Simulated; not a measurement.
## The complex V_C-H in SiC (F-43m) at charge +4

Wanted: the geometry of V_C-H at charge +4 in SiC (F-43m), and the states that it brings. We take a cell of 54 host atoms with 1 C taken out and 1 H put in.

Program: an electronic-structure code. Level of theory: plane-wave PAW DFT, r2SCAN; relaxation and single points of a defect supercell at fixed charge in a uniform background. Results are calculated unless marked as measured.

## 1. The structure

The cell holds 54 atoms: 27 Si, 26 C and 1 H. Its edges and angles: a = 9.242 Å, b = 9.242 Å, c = 9.242 Å, α = 60.0°, β = 60.0°, γ = 60.0°. It derives from SiC (space group F-43m). Nearest the centre at fractional (0.417, 0.417, 0.417): H54 at 0.19 Å, Si28 at 1.89 Å, Si32 at 1.89 Å, Si44 at 1.89 Å, Si27 at 1.89 Å, C45 at 3.08 Å, C33 at 3.08 Å, C16 at 3.08 Å. The cell carries charge +4.

As a file:

```xyz
54
Lattice="0.0000 6.5349 6.5349 6.5349 0.0000 6.5349 6.5349 6.5349 0.0000" Properties=species:S:1:pos:R:3 pbc="T T T"
Si    0.0000    0.0000    0.0000
C     1.0891    1.0891    1.0891
Si    2.1783    2.1783    0.0000
C     3.2674    3.2674    1.0891
Si    4.3566    4.3566    0.0000
C     5.4457    5.4457    1.0891
Si    2.1783    0.0000    2.1783
C     3.2674    1.0891    3.2674
Si    4.3566    2.1783    2.1783
C     5.4457    3.2674    3.2674
Si    6.5349    4.3566    2.1783
C     7.6240    5.4457    3.2674
Si    4.3566    0.0000    4.3566
C     5.4457    1.0891    5.4457
Si    6.5349    2.1783    4.3566
C     7.6240    3.2674    5.4457
Si    8.7132    4.3566    4.3566
C     9.8023    5.4457    5.4457
Si    0.0000    2.1783    2.1783
C     1.0891    3.2674    3.2674
Si    2.1783    4.3566    2.1783
C     3.2674    5.4457    3.2674
Si    4.3566    6.5349    2.1783
C     5.4457    7.6240    3.2674
Si    2.1783    2.1783    4.3566
C     3.2674    3.2674    5.4457
Si    4.3566    4.3566    4.3566
Si    6.5349    6.5349    4.3566
C     7.6240    7.6240    5.4457
Si    4.3566    2.1783    6.5349
C     5.4457    3.2674    7.6240
Si    6.5349    4.3566    6.5349
C     7.6240    5.4457    7.6240
Si    8.7132    6.5349    6.5349
C     9.8023    7.6240    7.6240
Si    0.0000    4.3566    4.3566
C     1.0891    5.4457    5.4457
Si    2.1783    6.5349    4.3566
C     3.2674    7.6240    5.4457
Si    4.3566    8.7132    4.3566
C     5.4457    9.8023    5.4457
Si    2.1783    4.3566    6.5349
C     3.2674    5.4457    7.6240
Si    4.3566    6.5349    6.5349
C     5.4457    7.6240    7.6240
Si    6.5349    8.7132    6.5349
C     7.6240    9.8023    7.6240
Si    4.3566    4.3566    8.7132
C     5.4457    5.4457    9.8023
Si    6.5349    6.5349    8.7132
C     7.6240    7.6240    9.8023
Si    8.7132    8.7132    8.7132
C     9.8023    9.8023    9.8023
H     5.5542    5.5542    5.3373
```

The host's dielectric constants go in as inputs: 7.06 for the electrons alone, 10.43 with the ions, computed on the host (DFPT, PBEsol, on the r2SCAN cell), and a cell off the functional's own equilibrium shifts the ionic part.

The cell's shortest repeat is 9.2 Å.

The run is spin-polarised, with the moment locked to 1 μB.

## 2. Relaxation, r2SCAN

Random displacements of about 0.05 Å break the site symmetry at the start, so that the relaxation can reach a distorted minimum if there is one. Forces are taken on a 2×2×2 shifted mesh. The cell holds 4 electrons fewer than the neutral one, with a uniform background that keeps it neutral on the whole. The electron count is odd, so at least one spin is unpaired; this run locks the moment at 1 μB.

The input, qp4_M1.relax/input.yaml:

```yaml
crystal:
  lattice:
    - [0.0, 2.17829624, 2.17829624]
    - [2.17829624, 0.0, 2.17829624]
    - [2.17829624, 2.17829624, 0.0]
  atoms:
    - { symbol: Si, position: [0.0, 0.0, 0.0] }
    - { symbol: C, position: [0.25, 0.25, 0.25] }
  supercell: [3, 3, 3]
  defects:
    - { vacancy: 27 }
    - { interstitial: { symbol: H, position: [0.408371, 0.408371, 0.441553] } }
total_charge: 4
basis:
  ecutwfc: 500
  xc_grid: 2
hamiltonian:
  xc: r2scan
  pseudopotentials: { kind: paw, paw: { folder: soft_1 } }
kpoints:
  mp_grid: { grid: [2, 2, 2], shift: [0.5, 0.5, 0.5] }
magnetization:
  spin_polarized: true
  initial_magnetization: 1
  spin_locking: { lock_magnetization: hard }
scf:
  occupations: { method: fixed }
  max_iter: 100
output:
  forces: true
  charged_corrections:
    epsilon: 7.06
    static_epsilon: 10.43
    defect_position: [0.416667, 0.416667, 0.416667]
relax:
  f_tol: 0.02
  max_steps: 80
  random_displacement: { amplitude: 0.05, seed: 643 }
checkpoint:
  write: "../qp4_M1.relax.run"
  compress: false
  write_wavefunctions: true
  write_every: 100000
```

Command:

```bash
dft run input.yaml --threads 4 --pin off --max-ram 7536MiB --backend cpu --events-out ev --progress --plain --runs-dir out
```

Numbers of over 12 decimals in the logs are rounded to 6 here.

The log of the run:

```text
[... repeated set-up lines and file paths are left out, and long positions are rounded to six places ...]
Warning: This run holds its total moment fixed (magnetization.spin_locking.lock_magnetization: hard) and mixes its density by anderson or broyden (scf.mixing.algorithm, typed or taken by auto). [...]
Engine: dft, aarch64-unknown-linux-gnu
Pseudopotentials: kind: paw
Pseudopotential: Si, paw, valence charge 4, recommended cutoff 500 eV (meta_gga), soft_1/Si.paw
Pseudopotential: C, paw, valence charge 4, recommended cutoff 500 eV (meta_gga), soft_1/C.paw
Pseudopotential: H, paw, valence charge 1, recommended cutoff 500 eV (meta_gga), soft_1/H.paw
Functional definition: r2SCAN
  parameter k0 = 0.174
  parameter k1 = 0.065
  parameter a1 = 4.9479
  exchange = r2scan_x(k0 = k0, k1 = k1, a1 = a1)
  correlation = r2scan_c
Crystal: 54 atoms, lattice volume = 558.142 Å³
Basis set: ecut = 500 eV, 14163 PW (Γ), exchange–correlation on 144×144×144 points (8 copies of the dense FFT grid, shifted against one another)
Bands: 159, of which v1, the nominal top of the filled ones, is band 105 counted from 1 (104 counted from 0)
Symmetry: 1 space group operations
k-points: 4 of 8 (time reversal used)
Non-local potential: Si, projectors of the file, l = 0: 2, l = 1: 2, l = 2: 1
Non-local potential: C, projectors of the file, l = 0: 2, l = 1: 2, l = 2: 1
Non-local potential: H, projectors of the file, l = 0: 2, l = 1: 1
PAW form: soft (Blöchl's): semilocal exchange-correlation on the pseudo side does not see the compensation charge
PAW frozen core: Si, regenerated for the run's functional (the file was generated under x = pbe(κ = 0.804, μ = 0.219515), c = pbe(β = 0.066725))
PAW frozen core: C, regenerated for the run's functional (the file was generated under x = pbe(κ = 0.804, μ = 0.219515), c = pbe(β = 0.066725))
PAW one-centre angular grid: Si, 302 points (default); XC on 160 Gauss nodes
PAW one-centre angular grid: C, 302 points (default); XC on 219 of its mesh's 2255 points in the sphere
PAW one-centre angular grid: H, 302 points (default); XC on 160 Gauss nodes
Initial density: superposition of atomic densities (chi_scale 0.1, normalization cell)
Starting moments: Σ|m| = 1 μB on 54 of 54 sites
Initial wavefunctions: pseudopotential atomic-orbital guess
Functional: x = r2scan, c = r2scan; τ floored in thin density (d = 2e-4 eV/Å³)
SCF iter   1: F=—  HF=-23907.888351 eV  |F-HF|=—  |Δ(HF+E_count)|=         —  Δρ=7.67e-2 (↑7.67e-2 ↓7.50e-2)  dr2=1.78e2  dr2_τ=3.76e0  dr2_m=1.10e-2  M=1.000 μB ∫|m|=1.001 μB  β_m=1.20  ethr=3.10e-3  ⟨swp⟩=4.0  Hψ=4412  notcnv=0  defer=408
preconditioner: auto → Resta (q_TF=auto, 2.316 Å⁻¹)  ε∞=3.8  [insulator: Δε(μ)=0.054 eV  Ē_g=13.549 eV  n_scr=112 (ndim 8)  ℏωp=22.7 eV  f_vac=0.000  ε∞_Penn≈3.8]
spin=Collinear: Resta preconditioning applied to the charge; magnetization (m = ρ↑ − ρ↓) channel mixes plain (no charge-response kernel on spin).
SCF iter   2: F=—  HF=-23872.271502 eV  |F-HF|=—  |Δ(HF+E_count)|=    3.56e1  Δρ=4.33e-2 (↑4.33e-2 ↓4.30e-2)  dr2=5.59e1  dr2_τ=2.32e-1  dr2_m=1.64e-3  M=1.000 μB ∫|m|=1.129 μB  β_m=1.20  ethr=3.10e-3  ⟨swp⟩=3.0  Hψ=2235  notcnv=0  defer=410  κ⁻¹=1.0e0(r=1)
SCF iter   3: F=—  HF=-23861.452059 eV  |F-HF|=—  |Δ(HF+E_count)|=    1.08e1  Δρ=1.58e-2 (↑1.58e-2 ↓1.58e-2)  dr2=3.97e0  dr2_τ=1.95e-2  dr2_m=8.54e-4  M=1.000 μB ∫|m|=1.193 μB  β_m=1.20  ethr=3.10e-3  ⟨swp⟩=4.0  Hψ=2235  notcnv=0  defer=420  κ⁻¹=5.6e-2(r=2)
SCF iter   4: F=—  HF=-23861.779845 eV  |F-HF|=—  |Δ(HF+E_count)|=   3.28e-1  Δρ=1.13e-2 (↑1.13e-2 ↓1.12e-2)  dr2=1.84e0  dr2_τ=8.23e-3  dr2_m=4.29e-5  M=1.000 μB ∫|m|=1.149 μB  β_m=1.20  ethr=1.90e-3  ⟨swp⟩=2.0  Hψ=885  notcnv=0  defer=420  κ⁻¹=3.8e-3(r=3)
SCF iter   5: F=—  HF=-23862.081220 eV  |F-HF|=—  |Δ(HF+E_count)|=   3.01e-1  Δρ=1.93e-3 (↑1.93e-3 ↓1.92e-3)  dr2=2.05e-1  dr2_τ=7.23e-4  dr2_m=1.98e-4  M=1.000 μB ∫|m|=1.106 μB  β_m=1.20  ethr=8.81e-4  ⟨swp⟩=3.0  Hψ=1363  notcnv=0  defer=420  κ⁻¹=9.6e-5(r=4)
SCF iter   6: F=—  HF=-23862.065362 eV  |F-HF|=—  |Δ(HF+E_count)|=   1.59e-2  Δρ=1.63e-3 (↑1.61e-3 ↓1.63e-3)  dr2=4.18e-2  dr2_τ=2.76e-4  dr2_m=8.03e-6  M=1.000 μB ∫|m|=1.123 μB  β_m=1.20  ethr=9.81e-5  ⟨swp⟩=3.0  Hψ=1511  notcnv=0  defer=420  κ⁻¹=9.6e-5(r=5)
SCF iter   7: F=—  HF=-23862.069067 eV  |F-HF|=—  |Δ(HF+E_count)|=   3.71e-3  Δρ=4.89e-4 (↑4.89e-4 ↓4.87e-4)  dr2=3.31e-3  dr2_τ=3.86e-5  dr2_m=7.93e-6  M=1.000 μB ∫|m|=1.127 μB  β_m=1.20  ethr=2.00e-5  ⟨swp⟩=2.0  Hψ=1687  notcnv=0  defer=420  κ⁻¹=1.4e-5(r=6)
SCF iter   8: F=—  HF=-23862.070164 eV  |F-HF|=—  |Δ(HF+E_count)|=   1.10e-3  Δρ=2.66e-4 (↑2.66e-4 ↓2.57e-4)  dr2=2.42e-3  dr2_τ=6.51e-6  dr2_m=1.50e-6  M=1.000 μB ∫|m|=1.125 μB  β_m=1.20  ethr=1.58e-6  ⟨swp⟩=2.4  Hψ=1842  notcnv=0  defer=420  κ⁻¹=3.4e-6(r=7)
SCF iter   9: F=—  HF=-23862.070184 eV  |F-HF|=—  |Δ(HF+E_count)|=   1.97e-5  Δρ=8.62e-5 (↑8.21e-5 ↓8.62e-5)  dr2=1.54e-4  dr2_τ=6.57e-7  dr2_m=1.16e-6  M=1.000 μB ∫|m|=1.123 μB  β_m=1.20  ethr=1.16e-6  ⟨swp⟩=2.8  Hψ=1526  notcnv=0  defer=420  κ⁻¹=3.8e-7(r=8)
SCF iter  10: F=—  HF=-23862.070217 eV  |F-HF|=—  |Δ(HF+E_count)|=   3.34e-5  Δρ=3.17e-5 (↑3.17e-5 ↓3.08e-5)  dr2=2.03e-5  dr2_τ=2.19e-7  dr2_m=2.81e-7  M=1.000 μB ∫|m|=1.124 μB  β_m=1.20  ethr=7.36e-8  ⟨swp⟩=2.0  Hψ=1637  notcnv=0  defer=420  κ⁻¹=3.5e-7(r=8)
SCF iter  11: F=—  HF=-23862.070224 eV  |F-HF|=—  |Δ(HF+E_count)|=   6.73e-6  Δρ=1.40e-5 (↑1.34e-5 ↓1.40e-5)  dr2=7.75e-6  dr2_τ=1.86e-8  dr2_m=4.84e-8  M=1.000 μB ∫|m|=1.124 μB  β_m=1.20  ethr=4.78e-9  ⟨swp⟩=4.0  Hψ=3541  notcnv=0  κ⁻¹=5.3e-7(r=8)
SCF iter  12: F=-23862.070223 eV  HF=-23862.070223 eV  |F-HF|=1.27e-7  |Δ(HF+E_count)|=   1.06e-6  Δρ=7.54e-6 (↑7.54e-6 ↓7.49e-6)  dr2=1.19e-6  dr2_τ=1.24e-8  dr2_m=1.77e-8  M=1.000 μB ∫|m|=1.124 μB  ethr=3.71e-9  ⟨swp⟩=3.0  Hψ=2920  notcnv=0
SCF 1 converged in 12 iterations: F = -23862.070223 eV  dr2 = 1.19e-6
  greatest PAW one-centre occupation: 0.669 electrons in one spin orbital (limit 2), on the C atom at site 21 (counted from 0), in its partial waves of l = 0
relax step   1: F+E_penalty+E_count = -23862.07022302 eV  Δ(F+E_penalty+E_count) = +0.000e0 eV  max|allowed force component| = 3.231e0 eV/Å  Δτ_max = 0.0000 Å  (12 SCF iters, dr2 threshold 1.00e-5 eV, accepted)
[... the SCF cycles and remarks between the steps are left out from here to the last step ...]
relax step   2: F+E_penalty+E_count = -23865.16983073 eV  Δ(F+E_penalty+E_count) = -3.100e0 eV  max|allowed force component| = 1.426e0 eV/Å  Δτ_max = 0.1923 Å  (8 SCF iters, dr2 threshold 1.00e-4 eV, accepted)
[...]
SCF iter   2: F=—  HF=-23866.123744 eV  |F-HF|=—  |Δ(HF+E_count)|=   1.47e-5  Δρ=1.06e-4 (↑1.04e-4 ↓1.06e-4)  dr2=2.50e-4  dr2_τ=2.95e-7  dr2_m=1.34e-7  M=1.000 μB ∫|m|=1.138 μB  β_m=1.20  ethr=2.38e-7  ⟨swp⟩=1.1  Hψ=1337  notcnv=0  defer=419  κ⁻¹=1.0e0(r=1)
SCF iter   3: F=—  HF=-23866.123686 eV  |F-HF|=—  |Δ(HF+E_count)|=   5.80e-5  Δρ=4.63e-5 (↑4.63e-5 ↓4.49e-5)  dr2=4.15e-5  dr2_τ=7.56e-8  dr2_m=3.11e-8  M=1.000 μB ∫|m|=1.138 μB  β_m=1.20  ethr=1.20e-7  ⟨swp⟩=2.0  Hψ=1287  notcnv=0  defer=397  κ⁻¹=1.7e-1(r=2)
SCF iter   4: F=—  HF=-23866.123473 eV  |F-HF|=—  |Δ(HF+E_count)|=   2.14e-4  Δρ=1.55e-5 (↑1.55e-5 ↓1.47e-5)  dr2=4.51e-6  dr2_τ=1.35e-8  dr2_m=3.23e-8  M=1.000 μB ∫|m|=1.138 μB  β_m=1.20  ethr=1.99e-8  ⟨swp⟩=2.0  Hψ=1482  notcnv=0  defer=396  κ⁻¹=6.2e-3(r=3)
SCF iter   5: F=—  HF=-23866.123473 eV  |F-HF|=—  |Δ(HF+E_count)|=   6.87e-7  Δρ=6.50e-6 (↑6.21e-6 ↓6.50e-6)  dr2=7.37e-7  dr2_τ=2.82e-9  dr2_m=5.38e-9  M=1.000 μB ∫|m|=1.138 μB  β_m=1.20  ethr=2.16e-9  ⟨swp⟩=2.0  Hψ=1526  notcnv=0  defer=396  κ⁻¹=6.5e-4(r=4)
SCF iter   6: F=—  HF=-23866.123474 eV  |F-HF|=—  |Δ(HF+E_count)|=   1.87e-7  Δρ=3.01e-6 (↑3.01e-6 ↓2.46e-6)  dr2=1.25e-7  dr2_τ=6.80e-10  dr2_m=2.63e-9  M=1.000 μB ∫|m|=1.138 μB  β_m=1.20  ethr=3.53e-10  ⟨swp⟩=2.2  Hψ=1575  notcnv=0  defer=396  κ⁻¹=2.7e-4(r=5)
SCF iter   7: F=—  HF=-23866.123474 eV  |F-HF|=—  |Δ(HF+E_count)|=   4.94e-8  Δρ=1.09e-6 (↑1.09e-6 ↓1.04e-6)  dr2=2.14e-8  dr2_τ=1.38e-10  dr2_m=7.34e-10  M=1.000 μB ∫|m|=1.138 μB  β_m=1.20  ethr=4.78e-11  ⟨swp⟩=3.4  Hψ=3074  notcnv=0  κ⁻¹=7.1e-5(r=6)
SCF iter   8: F=-23866.123474 eV  HF=-23866.123474 eV  |F-HF|=1.88e-9  |Δ(HF+E_count)|=   8.97e-9  Δρ=5.56e-7 (↑5.47e-7 ↓5.56e-7)  dr2=5.46e-9  dr2_τ=2.98e-11  dr2_m=5.00e-11  M=1.000 μB ∫|m|=1.138 μB  ethr=1.02e-11  ⟨swp⟩=3.0  Hψ=2877  notcnv=0
SCF 15 converged in 8 iterations: F = -23866.123474 eV  dr2 = 5.46e-9
relax step  15: F+E_penalty+E_count = -23866.12347359 eV  Δ(F+E_penalty+E_count) = -5.059e-4 eV  max|allowed force component| = 4.462e-3 eV/Å  Δτ_max = 0.0079 Å  (8 SCF iters, accepted)
NSCF: frozen V_eff on 4 k-points
the band table was solved once a step of the walk had ended and its energy, with any forces and stress, was formed, with the checks that follow a solve (7546 applications of the Hamiltonian). They found nothing against the state; [...]
iter 1 solved again at ethr=2.60e-12 eV; its pass at ethr=3.10e-3 eV (dr2=5.44e-9 eV) is discarded
SCF iter   1: F=—  HF=-23866.123474 eV  |F-HF|=—  |Δ(HF+E_count)|=         —  Δρ=5.56e-7 (↑5.46e-7 ↓5.56e-7)  dr2=5.45e-9  dr2_τ=2.97e-11  dr2_m=5.00e-11  M=1.000 μB ∫|m|=1.138 μB  β_m=1.20  ethr=2.60e-12  ⟨swp⟩=2.0  Hψ=4353  notcnv=0
SCF iter   2: F=-23866.123474 eV  HF=-23866.123474 eV  |F-HF|=1.49e-9  |Δ(HF+E_count)|=   1.36e-9  Δρ=4.05e-7 (↑4.05e-7 ↓4.02e-7)  dr2=2.79e-9  dr2_τ=1.37e-11  dr2_m=1.97e-12  M=1.000 μB ∫|m|=1.138 μB  ethr=2.60e-12  ⟨swp⟩=2.0  Hψ=2028  notcnv=0
SCF 16 converged in 2 iterations: F = -23866.123474 eV  dr2 = 2.79e-9
NSCF: frozen V_eff on 4 k-points
the band table was solved once a step of the walk had ended and its energy, with any forces and stress, was formed, with the checks that follow a solve (4787 applications of the Hamiltonian). They found nothing against the state; [...]
SCF converged after 2 iterations
Stability not checked: this state was not tested for a lower state beside it, because the mixer in use, unlike msr1, does not test its closes by its own steps (another_mixer; see scf.mixing.algorithm and scf.lower_state_search)
Magnetization: 1.0000 μB (105.0000 up, 104.0000 down)
Absolute magnetization: 1.1420 μB (∫|ρ↑−ρ↓|, with the PAW one-centre terms)
Spin contamination: 0.0010 ħ² per cell (⟨S²⟩ above its minimum at these occupations)
Per-site moments (μB) at R_I (Å): [(0.00223778, 0.776458), (0.023850, 0.775429), (0.000203894, 0.773544), [... 51 left out ...]
Free energy (F): -23866.123474 eV
Harris-Foulkes:  -23866.123474 eV  (|F-HF|=1.49e-9)
Internal energy: -23866.123474 eV  (E = F + TS)
E sigma→0 (E₀):  -23866.123474 eV
Fermi energy:    9.077099 (↑ 8.991415, ↓ 9.077099) eV
--- Per-component energies (eV) ---
  E_band       = 623.178908
  E_kinetic    = 3461.988313
  E_local      = -2664.455942  (includes V_loc(G=0)·N_el)
  E_nonlocal   = 1155.096906
  E_hartree    = 917.502467
  E_xc         = -2654.984381
  E_vxc        = -3064.532526  (∫ρ·V_xc dr)
  E_paw        = -16632.839483  (= ΣΔE_a)
  E_vpaw       = -242.061853  (= ΣTr[D̂ρ^β])
  E_aug_tail   = 0.000325  (compensation charges beyond the density's cutoff)
  E_vtau       = 142.138650  (kinetic-family band-sum trace: ∫τ·v_τ [+ j·A + Jᵃ·Aᵃ] dr)
  E_ewald      = -7445.723863
  E_core_change = -2.707815  (= ΣΔE_core)
  E_smearing   = -0.000000  (= −TS)
  E_closure    = 0.000000  (closes the sum)
  E_deformation_potential = 71.657961  (in the stress; not in F)
  Σ components = -23866.123474   (vs F -23866.123474, Δ=0.00e0)
--- Forces (eV/Å), atoms counted from 1 ---
  atom   1  Si     0.00025693    -0.00003163    -0.00006140
  atom   2  C     -0.00195398    -0.00053531    -0.00183918
  [... 9 atoms left out ...]
  atom  12  C     -0.00025021     0.00072057     0.00023853
  [... 3 atoms left out ...]
  atom  16  C     -0.00085943     0.00140670     0.00125756
  [... 10 atoms left out ...]
  atom  27  Si     0.00239778    -0.00149651     0.00304289
  atom  28  Si     0.00172273    -0.00052128     0.00010863
  atom  29  C     -0.00149054    -0.00079072     0.00101217
  [... 2 atoms left out ...]
  atom  32  Si    -0.00092267    -0.00134474    -0.00080511
  atom  33  C     -0.00129447    -0.00103147    -0.00078895
  [... 10 atoms left out ...]
  atom  44  Si    -0.00052999    -0.00193857     0.00173392
  atom  45  C     -0.00000534    -0.00046278    -0.00067938
  [... 8 atoms left out ...]
  atom  54  H     -0.00114680    -0.00455649     0.00176468
  max |Σ_I F_I| component: 5.07e-3 eV/Å
--- Charged-cell corrections in eV (Makov–Payne, q = +4.000 e, ε = 10.430) ---
  F (periodic)     = -23866.123474  (uncorrected; the corrections below are reported, never added to it)
  E_corr1          = +3.874499  (monopole, q²α_M/2εL)
  F Makov-Payne    = -23862.248975  (F + E_corr1; no measured alignment; for a localised charge, not one spread in a band: unchecked)
  no potential alignment in this run, which stands beside a crystal: run the host's input off dft write-host-input, and read the two finished runs by dft place-levels (neither reads a slab, a wire or a sheet, whose cell leaves a vacuum)
--- Band table (eV; the first three rows and the last of 8) ---
  k-point 0 ↑: bands = ["-6.7744", "-5.7024", "-5.1265", "-5.1256", [... 151 left out ...] "17.8135", "17.8138", "17.9553", "17.9671"]
  k-point 1 ↑: bands = ["-6.4218", "-6.0512", "-5.6761", "-5.4299", [... 151 left out ...] "17.7616", "17.7749", "17.8818", "17.9985"]
  [... further k-points left out ...]
--- Relaxed structure (15 steps of the walk, 12 accepted, 0 SCFs on fresh bases) ---
  F+E_penalty+E_count = -23866.12347359 eV   max|allowed force component| = 4.462e-3 eV/Å
  atoms:
    - { symbol: Si, position: [-0.000315, 0.000197, 0.000660] }
    - { symbol: C, position: [0.083110, 0.083272, 0.084148] }
    [... 9 atoms left out ...]
    - { symbol: C, position: [0.082126, 0.417756, 0.749163] }
    [... 3 atoms left out ...]
    - { symbol: C, position: [0.082004, 0.748352, 0.418720] }
    [... 10 atoms left out ...]
    - { symbol: Si, position: [0.326338, 0.326307, 0.327482] }
    - { symbol: Si, position: [0.320727, 0.320710, 0.704089] }
    - { symbol: C, position: [0.417671, 0.417744, 0.748695] }
    [... 2 atoms left out ...]
    - { symbol: Si, position: [0.320371, 0.704057, 0.321490] }
    - { symbol: C, position: [0.417648, 0.747879, 0.418736] }
    [... 10 atoms left out ...]
    - { symbol: Si, position: [0.703311, 0.320601, 0.321732] }
    - { symbol: C, position: [0.747642, 0.417745, 0.418751] }
    [... 8 atoms left out ...]
    - { symbol: H, position: [0.405962, 0.404592, 0.407890] }
```

The job ended after 13 min (4 threads of Arm Neoverse V1, shared host; peak memory 3.2 GiB; 52 min of CPU time).

The steps of the relaxation:

| step | energy less that of the first step (eV) | largest force component (eV/Å) |
| --- | --- | --- |
| 1 | 0.0000 | 3.2305 |
| 2 | -3.0996 | 1.4265 |
| 3 | -3.7934 | 0.8232 |
| 4 | -4.0182 | 0.2328 |
| 5 | -4.0391 | 0.0261 |
| 6 | -4.0394 | 0.0217 |
| 7 | -4.0401 | 0.0311 |
| 8 | -4.0424 | 0.1449 |
| 9 | -4.0459 | 0.1042 |
| 10 | -4.0346 | 0.2079 |
| 11 | -4.0513 | 0.0309 |
| 12 | -4.0475 | 0.0990 |
| 13 | -4.0527 | 0.0291 |
| 14 | -4.0524 | 0.0505 |
| 15 | -4.0533 | 0.0045 |

Relaxation steps 10, 12, 14 were tried and not accepted.

The atoms that moved most (Å, from the sites as typed, ahead of the random displacement, the mean shift of all atoms taken out):

| atom | dx | dy | dz | length |
| --- | --- | --- | --- | --- |
| H54 | -0.247 | -0.237 | -0.040 | 0.345 |
| Si32 | 0.164 | -0.164 | 0.160 | 0.282 |
| Si28 | 0.160 | 0.161 | -0.164 | 0.280 |
| Si44 | -0.161 | 0.162 | 0.157 | 0.277 |
| Si27 | -0.087 | -0.086 | -0.091 | 0.152 |
| Si40 | 0.007 | 0.028 | 0.003 | 0.029 |
| Si17 | 0.028 | 0.006 | 0.003 | 0.029 |
| Si48 | 0.007 | 0.007 | 0.024 | 0.026 |

The largest force component ends at 0.0045 eV/Å, within the tolerance of 0.02 eV/Å. The energy fell by 4.05 eV, counted from the randomly displaced start.

Neighbours of the ideal centre at the end:

| atom | distance (Å) |
| --- | --- |
| H54 | 0.239 |
| Si27 | 2.036 |
| Si44 | 2.163 |
| Si32 | 2.169 |
| Si28 | 2.169 |
| C26 | 3.063 |
| C10 | 3.069 |
| C22 | 3.070 |
| C43 | 3.073 |
| C45 | 3.073 |
| C31 | 3.074 |
| C33 | 3.075 |
| C39 | 3.078 |
| C29 | 3.078 |
| C16 | 3.079 |
| C12 | 3.082 |

Neighbours of the added atoms: H54: Si27 1.80, Si28 2.25, Si44 2.26 Å.

[end of part 1 of 2]

[Logs are printed without paths, hosts, clocks, repeated set-up lines and the standing remarks that a program may print on its own settings, such as how far it seeks lower states.]

[Hosts, paths, dates, database ids (printed as entryN), source tags and the programs' standing remarks are cut or masked in the printed files.]

[A defect's name tells the site on which it was built; relaxed atoms can leave that site.]

[For some hosts the program warned that the k-mesh of the response run may be too coarse for force constants and the static dielectric constant; such warnings are not shown here.]
